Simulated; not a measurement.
# Ba2FeMoO6: parallel and opposed starts, part 2 of 3

Aim: find out whether Ba2FeMoO6 carries moments, and which collinear order costs least.

Plane-wave spin-polarised DFT; first run at PBE with U = 4.5 eV on Fe d and U = 2 eV on Mo d; each input names its own settings.

So far, largest site moment (μB): step 2 (order 1, typed as ferro ++) 3.44.

**3. Start 2: antiferro q=(0,0,1/2) +−+−**

Level of this step: PBE with U = 4.5 eV on Fe d and U = 2 eV on Mo d; plane-wave spin-polarised DFT, collinear, default PAW files, self-consistent single point.

Wavevectors q are in fractions of the reciprocal vectors of the first cell as typed.

Now an order with opposed moments, at the same cutoff and smearing.

To compare like with like, the orbital state of the lowest run so far is carried over.

The cell is doubled to 20 atoms to hold this order.

Input file input.yaml:

```yaml
crystal:
  lattice:
    - [0.0, 4.0345, 4.0345]
    - [4.0345, 0.0, 4.0345]
    - [8.069, 8.069, 0.0]
  atoms:
    - { symbol: Ba, position: [0.25, 0.25, 0.125] }
    - { symbol: Ba, position: [0.25, 0.25, 0.625] }
    - { symbol: Ba, position: [0.75, 0.75, 0.375] }
    - { symbol: Ba, position: [0.75, 0.75, 0.875] }
    - { symbol: Fe, position: [0.5, 0.5, 0.25], spin: 4.0 }
    - { symbol: Fe, position: [0.5, 0.5, 0.75], spin: -4.0 }
    - { symbol: Mo, position: [0.0, 0.0, 0.0], spin: 2.0 }
    - { symbol: Mo, position: [0.0, 0.0, 0.5], spin: -2.0 }
    - { symbol: O, position: [0.7568, 0.2432, 0.1216] }
    - { symbol: O, position: [0.7568, 0.2432, 0.6216] }
    - { symbol: O, position: [0.2432, 0.7568, 0.1216] }
    - { symbol: O, position: [0.2432, 0.7568, 0.6216] }
    - { symbol: O, position: [0.2432, 0.7568, 0.3784] }
    - { symbol: O, position: [0.2432, 0.7568, 0.8784] }
    - { symbol: O, position: [0.7568, 0.2432, 0.3784] }
    - { symbol: O, position: [0.7568, 0.2432, 0.8784] }
    - { symbol: O, position: [0.2432, 0.2432, 0.3784] }
    - { symbol: O, position: [0.2432, 0.2432, 0.8784] }
    - { symbol: O, position: [0.7568, 0.7568, 0.1216] }
    - { symbol: O, position: [0.7568, 0.7568, 0.6216] }
magnetization:
  spin_polarized: true
kpoints:
  mp_grid: { grid: [8, 8, 4] }
hamiltonian:
  xc: pbe
  hubbard:
    occupation_matrices:
      a2_more:
        matrix:
          - [0.9882, -0.0005, 0.0, -0.0004, 0.0]
          - [-0.0005, 0.9939, 0.0, -0.0008, 0.0]
          - [0.0, 0.0, 0.9909, 0.0, -0.0033]
          - [-0.0004, -0.0008, 0.0, 0.9878, 0.0]
          - [0.0, 0.0, -0.0033, 0.0, 0.9909]
      a2_less:
        matrix:
          - [0.1218, -0.0038, 0.0, -0.0048, 0.0]
          - [-0.0038, 0.0449, 0.0, -0.0067, 0.0]
          - [0.0, 0.0, 0.4844, 0.0, 0.4368]
          - [-0.0048, -0.0067, 0.0, 0.1162, 0.0]
          - [0.0, 0.0, 0.4368, 0.0, 0.4844]
      a3_more:
        matrix:
          - [0.4263, 0.0002, 0.0, 0.0006, 0.0]
          - [0.0002, 0.3998, 0.0, 0.0003, 0.0]
          - [0.0, 0.0, 0.4017, 0.0, 0.0001]
          - [0.0006, 0.0003, 0.0, 0.427, 0.0]
          - [0.0, 0.0, 0.0001, 0.0, 0.4017]
      a3_less:
        matrix:
          - [0.4015, -0.0001, 0.0, 0.0002, 0.0]
          - [-0.0001, 0.3896, 0.0, -0.0002, 0.0]
          - [0.0, 0.0, 0.4315, 0.0, 0.0182]
          - [0.0002, -0.0002, 0.0, 0.4018, 0.0]
          - [0.0, 0.0, 0.0182, 0.0, 0.4315]
    sites:
      - { site: 4, l: d, u_eff: 4.5, starting_ns: [{ spin: up, occupation_matrix: a2_more }, { spin: down, occupation_matrix: a2_less }] }
      - { site: 5, l: d, u_eff: 4.5, starting_ns: [{ spin: up, occupation_matrix: a2_less }, { spin: down, occupation_matrix: a2_more }] }
      - { site: 6, l: d, u_eff: 2.0, starting_ns: [{ spin: up, occupation_matrix: a3_more }, { spin: down, occupation_matrix: a3_less }] }
      - { site: 7, l: d, u_eff: 2.0, starting_ns: [{ spin: up, occupation_matrix: a3_less }, { spin: down, occupation_matrix: a3_more }] }
scf:
  occupations: { method: fermi_dirac, width: 0.05 }
  lower_state_search: "off"
checkpoint:
  write: ground.run
  compress: false
  write_wavefunctions: false
  write_every: 100000
```

On the command line:

```bash
$ dft run input.yaml --threads 8 --pin off --max-ram 15360MiB --backend cpu --events-out ev --progress --plain --runs-dir out
```

Numbers of over 12 decimals in the logs are rounded to 6 here.

Log:

```text
Warning: crystal.symmetry: narrowed to the stabiliser of the occupation matrices — unitary ops 6 → 1, anti-unitary 6 → 1; lowered by the specified shells (site 4, l: d), (site 5, l: d), (site 6, l: d), (site 7, l: d); largest admitted image defect 4.4e-16, smallest excluded 1.0e-4 — at a rounding scale rather than a splitting's, so precision (not physics) most likely lowered the group: (i) a fixed point transcribed at too few decimals — re-emit the block at full precision (to 7 decimals or more, rounded to nearest) from a symmetrised source (a converged report's `n_mat` / `n_mat_spinor`) (of a frozen-density pass: [rest of the remark cut]
[...]
Crystal: 20 atoms, lattice volume = 262.681 Å³
Basis set: ecut = 420 eV, 5173 PW (Γ)
Bands: 112, of which v1, the nominal top of the filled ones, is band 86 counted from 1 (85 counted from 0)
Symmetry: 1 space group operations
k-points: 132 of 256 (time reversal used)
[...]
Starting moments: Σ|m| = 12 μB on 4 of 20 sites
[...]
SCF iter   1: F=—  HF=-49505.402445 eV  |F-HF|=—  |Δ(HF+E_count)|=         —  Δρ=7.64e-2 (↑7.64e-2 ↓7.64e-2)  dr2=8.31e1  dr2_m=4.26e0  M=0.000 μB ∫|m|=7.957 μB  β_m=0.30  ethr=3.10e-3  ⟨swp⟩=6.4  Hψ=60418  notcnv=0  defer=1337
[...]
SCF iter  21: F=-49488.292720 eV  HF=-49488.292720 eV  |F-HF|=8.48e-9  |Δ(HF+E_count)|=   9.43e-6  Δρ=3.86e-6 (↑3.86e-6 ↓3.86e-6)  dr2=7.05e-8  dr2_m=1.09e-8  M=0.000 μB ∫|m|=7.982 μB  ethr=3.85e-11  ⟨swp⟩=5.5  Hψ=57526  notcnv=0
SCF 1 converged in 21 iterations: F = -49488.292720 eV  dr2 = 7.05e-8
[...]
SCF converged after 21 iterations
Magnetization: 0.0000 μB (86.0000 up, 86.0000 down)
Absolute magnetization: 7.9890 μB (∫|ρ↑−ρ↓|, with the PAW one-centre terms)
[...]
Per-site moments (μB) at R_I (Å): [(-0.000539379, 1.177007), (0.000539379, 1.177007), (-0.00053933, 1.177007), (0.00053933, 1.177007), (3.434960, 0.854749), (-3.434960, 0.854749), (1.9598731235108164e-5, 0.809482), (-1.95987312351052e-5, 0.809482), (0.025857, 0.809482), (-0.025857, 0.809482), (0.027195, 0.809482), (-0.027195, 0.809482), (0.025869, 0.809482), (-0.025869, 0.809482), (0.027200, 0.809482), (-0.027200, 0.809482), (0.025869, 0.809482), (-0.025869, 0.809482), (0.025857, 0.809482), (-0.025857, 0.809482)]
Free energy (F): -49488.292720 eV
[...]
Internal energy: -49488.292682 eV  (E = F + TS)
E sigma→0 (E₀):  -49488.292701 eV
Entropy (-TS):   -0.000038 eV (-0.002 meV/atom)
Fermi energy:    12.269440 eV
[...]
--- Specified on-site occupations, and those of the state reported ---
  electrons in the specified blocks: 20.6316 specified, 20.6395 found
  site 6 (l=d) ↑: largest change of an orbital's occupation 0.0240; electrons 2.0565 specified, 2.0568 found; spectral distance 0.0181
  site 7 (l=d) ↓: largest change of an orbital's occupation 0.0240; electrons 2.0565 specified, 2.0568 found; spectral distance 0.0181
[...]
Occupation matrices written to <dir>
```

The job ended after 2.3 min (8 threads of Arm Neoverse V2, shared host; peak memory 5.5 GiB).

Site moment by atom:

```
atom  site moment (μB)
 Ba1              0.00
 Ba2              0.00
 Ba3              0.00
 Ba4              0.00
 Fe5              3.43
 Fe6             -3.43
 Mo7              0.00
 Mo8              0.00
  O9              0.03
 O10             -0.03
 O11              0.03
 O12             -0.03
 O13              0.03
 O14             -0.03
 O15              0.03
 O16             -0.03
 O17              0.03
 O18             -0.03
 O19              0.03
 O20             -0.03
```

The run ends antiferromagnetic, with moments up to 3.43 μB; some typed moments fell under 0.15 μB, 1.45 meV an atom below the first run in free energy.

**4. Order 3, typed as antiferro q=(0,1/2,1/2) +−+−**

A self-consistent run from these starting moments shows which magnetic state they lead to.

To compare like with like, the orbital state of the lowest run so far is carried over.

This order needs a doubled cell of 20 atoms.

This run holds the same structure in another cell (b 5.706 → 11.411 Å, c 11.411 → 9.882 Å, α 60.0 → 30.0°, β 60.0 → 54.7°).

Input file input.yaml:

```yaml
crystal:
  lattice:
    - [0.0, 4.0345, 4.0345]
    - [8.069, 0.0, 8.069]
    - [8.069, 4.0345, 4.0345]
  atoms:
    - { symbol: Ba, position: [0.25, 0.0, 0.25] }
    - { symbol: Ba, position: [0.25, 0.5, 0.25] }
    - { symbol: Ba, position: [0.75, 0.0, 0.75] }
    - { symbol: Ba, position: [0.75, 0.5, 0.75] }
    - { symbol: Fe, position: [0.5, 0.0, 0.5], spin: 4.0 }
    - { symbol: Fe, position: [0.5, 0.5, 0.5], spin: -4.0 }
    - { symbol: Mo, position: [0.0, 0.0, 0.0], spin: 2.0 }
    - { symbol: Mo, position: [0.0, 0.5, 0.0], spin: -2.0 }
    - { symbol: O, position: [0.7568, 0.0, 0.2432] }
    - { symbol: O, position: [0.7568, 0.5, 0.2432] }
    - { symbol: O, position: [0.2432, 0.2568, 0.2432] }
    - { symbol: O, position: [0.2432, 0.7568, 0.2432] }
    - { symbol: O, position: [0.2432, 0.0, 0.7568] }
    - { symbol: O, position: [0.2432, 0.5, 0.7568] }
    - { symbol: O, position: [0.7568, 0.7432, 0.7568] }
    - { symbol: O, position: [0.7568, 0.2432, 0.7568] }
    - { symbol: O, position: [0.2432, 0.7432, 0.7568] }
    - { symbol: O, position: [0.2432, 0.2432, 0.7568] }
    - { symbol: O, position: [0.7568, 0.2568, 0.2432] }
    - { symbol: O, position: [0.7568, 0.7568, 0.2432] }
magnetization:
  spin_polarized: true
kpoints:
  mp_grid: { grid: [8, 4, 8] }
hamiltonian:
  xc: pbe
  hubbard:
    occupation_matrices:
      a2_more:
        matrix:
          - [0.9875, -0.0005, 0.0, -0.0004, 0.0]
          - [-0.0005, 0.9935, 0.0, -0.0008, 0.0]
          - [0.0, 0.0, 0.9909, 0.0, -0.0032]
          - [-0.0004, -0.0008, 0.0, 0.9871, 0.0]
          - [0.0, 0.0, -0.0032, 0.0, 0.9909]
      a2_less:
        matrix:
          - [0.1243, -0.0041, -0.0001, -0.005, -0.0005]
          - [-0.0041, 0.0456, -0.0086, -0.007, -0.0086]
          - [-0.0001, -0.0086, 0.484, -0.0006, 0.437]
          - [-0.005, -0.007, -0.0006, 0.1185, -0.0004]
          - [-0.0005, -0.0086, 0.437, -0.0004, 0.484]
      a3_more:
        matrix:
          - [0.4145, 0.0, 0.0, 0.0004, 0.0]
          - [0.0, 0.3947, -0.0002, 0.0, -0.0002]
          - [0.0, -0.0002, 0.4163, 0.0, 0.0095]
          - [0.0004, 0.0, 0.0, 0.4149, 0.0]
          - [0.0, -0.0002, 0.0095, 0.0, 0.4163]
      a3_less:
        matrix:
          - [0.4145, 0.0, 0.0, 0.0004, 0.0]
          - [0.0, 0.3946, -0.0002, 0.0, -0.0002]
          - [0.0, -0.0002, 0.4163, 0.0, 0.0095]
          - [0.0004, 0.0, 0.0, 0.4149, 0.0]
          - [0.0, -0.0002, 0.0095, 0.0, 0.4163]
    sites:
      - { site: 4, l: d, u_eff: 4.5, starting_ns: [{ spin: up, occupation_matrix: a2_more }, { spin: down, occupation_matrix: a2_less }] }
      - { site: 5, l: d, u_eff: 4.5, starting_ns: [{ spin: up, occupation_matrix: a2_less }, { spin: down, occupation_matrix: a2_more }] }
      - { site: 6, l: d, u_eff: 2.0, starting_ns: [{ spin: up, occupation_matrix: a3_more }, { spin: down, occupation_matrix: a3_less }] }
      - { site: 7, l: d, u_eff: 2.0, starting_ns: [{ spin: up, occupation_matrix: a3_less }, { spin: down, occupation_matrix: a3_more }] }
scf:
  occupations: { method: fermi_dirac, width: 0.05 }
  lower_state_search: "off"
checkpoint:
  write: ground.run
  compress: false
  write_wavefunctions: false
  write_every: 100000
```

Log:

```text
[...]
Free energy (F): -49488.275015 eV
[...]
Internal energy: -49488.274991 eV  (E = F + TS)
E sigma→0 (E₀):  -49488.275003 eV
Entropy (-TS):   -0.000023 eV (-0.001 meV/atom)
Fermi energy:    12.249534 eV
[...]
--- Specified on-site occupations, and those of the state reported ---
  electrons in the specified blocks: 20.6392 specified, 20.6347 found
[...]
Occupation matrices written to <dir>
[key lines of the parts left out:]
SCF converged after 24 iterations
Magnetization: 0.0000 μB (86.0000 up, 86.0000 down)
```

Run time: 80 s. Hardware: 8 threads; peak memory 5.7 GiB.

Site moment by atom:

```
atom  site moment (μB)
 Ba1              0.00
 Ba2              0.00
 Ba3              0.00
 Ba4              0.00
 Fe5              3.44
 Fe6             -3.44
 Mo7              0.00
 Mo8              0.00
  O9              0.03
 O10             -0.03
 O11              0.03
 O12             -0.03
 O13              0.03
 O14             -0.03
 O15              0.03
 O16             -0.03
 O17              0.03
 O18             -0.03
 O19              0.03
 O20             -0.03
```

The run ends antiferromagnetic, with moments up to 3.44 μB; some typed moments fell under 0.15 μB, 0.566 meV an atom below the first run in free energy.

**5. Order 4, typed as antiferro q=(0,1/2,1/2) +−−+**

To compare like with like, the orbital state of the lowest run so far is carried over.

This order needs a doubled cell of 20 atoms.

input.yaml, as its differences from that of step 4:

```diff
@@ -12,4 +12,4 @@
     - { symbol: Fe, position: [0.5, 0.5, 0.5], spin: -4.0 }
-    - { symbol: Mo, position: [0.0, 0.0, 0.0], spin: 2.0 }
-    - { symbol: Mo, position: [0.0, 0.5, 0.0], spin: -2.0 }
+    - { symbol: Mo, position: [0.0, 0.0, 0.0], spin: -2.0 }
+    - { symbol: Mo, position: [0.0, 0.5, 0.0], spin: 2.0 }
     - { symbol: O, position: [0.7568, 0.0, 0.2432] }
@@ -65,4 +65,4 @@
       - { site: 5, l: d, u_eff: 4.5, starting_ns: [{ spin: up, occupation_matrix: a2_less }, { spin: down, occupation_matrix: a2_more }] }
-      - { site: 6, l: d, u_eff: 2.0, starting_ns: [{ spin: up, occupation_matrix: a3_more }, { spin: down, occupation_matrix: a3_less }] }
-      - { site: 7, l: d, u_eff: 2.0, starting_ns: [{ spin: up, occupation_matrix: a3_less }, { spin: down, occupation_matrix: a3_more }] }
+      - { site: 6, l: d, u_eff: 2.0, starting_ns: [{ spin: up, occupation_matrix: a3_less }, { spin: down, occupation_matrix: a3_more }] }
+      - { site: 7, l: d, u_eff: 2.0, starting_ns: [{ spin: up, occupation_matrix: a3_more }, { spin: down, occupation_matrix: a3_less }] }
 scf:
```

Log:

```text
[...]
Crystal: 20 atoms, lattice volume = 262.681 Å³
Basis set: ecut = 420 eV, 5175 PW (Γ), FFT grids on a1, a2−a3, −a1+a3
Bands: 112, of which v1, the nominal top of the filled ones, is band 86 counted from 1 (85 counted from 0)
Symmetry: 2 space group operations
k-points: 132 of 256
[...]
Starting moments: Σ|m| = 12 μB on 4 of 20 sites
[...]
Free energy (F): -49488.275015 eV
[...]
Internal energy: -49488.274992 eV  (E = F + TS)
E sigma→0 (E₀):  -49488.275004 eV
Entropy (-TS):   -0.000023 eV (-0.001 meV/atom)
Fermi energy:    12.249584 eV
[...]
--- Specified on-site occupations, and those of the state reported ---
  electrons in the specified blocks: 20.6392 specified, 20.6345 found
[...]
Occupation matrices written to <dir>
[key lines of the parts left out:]
SCF converged after 26 iterations
Magnetization: 0.0000 μB (86.0000 up, 86.0000 down)
```

Run time: 84 s. Hardware: 8 threads; peak memory 5.7 GiB; 11 min of CPU time.

The run ends antiferromagnetic, with moments up to 3.44 μB; some typed moments fell under 0.15 μB, 0.566 meV an atom below the first run in free energy.

(Part 2 of 3 ends here.)

[Logs and program files are shortened in this print: banners, set-up blocks, solver, clock and traceback lines can be left out without a mark of their own.]

[Logs are printed without paths, hosts, clocks, repeated set-up lines and the standing remarks that a program may print on its own settings, such as how far it seeks lower states.]

[Hosts, paths, dates, database ids (printed as entryN), source tags and the programs' standing remarks are cut or masked in the printed files.]

[Where a cell is said to come from a database of computed structures, the database is the Materials Project.]
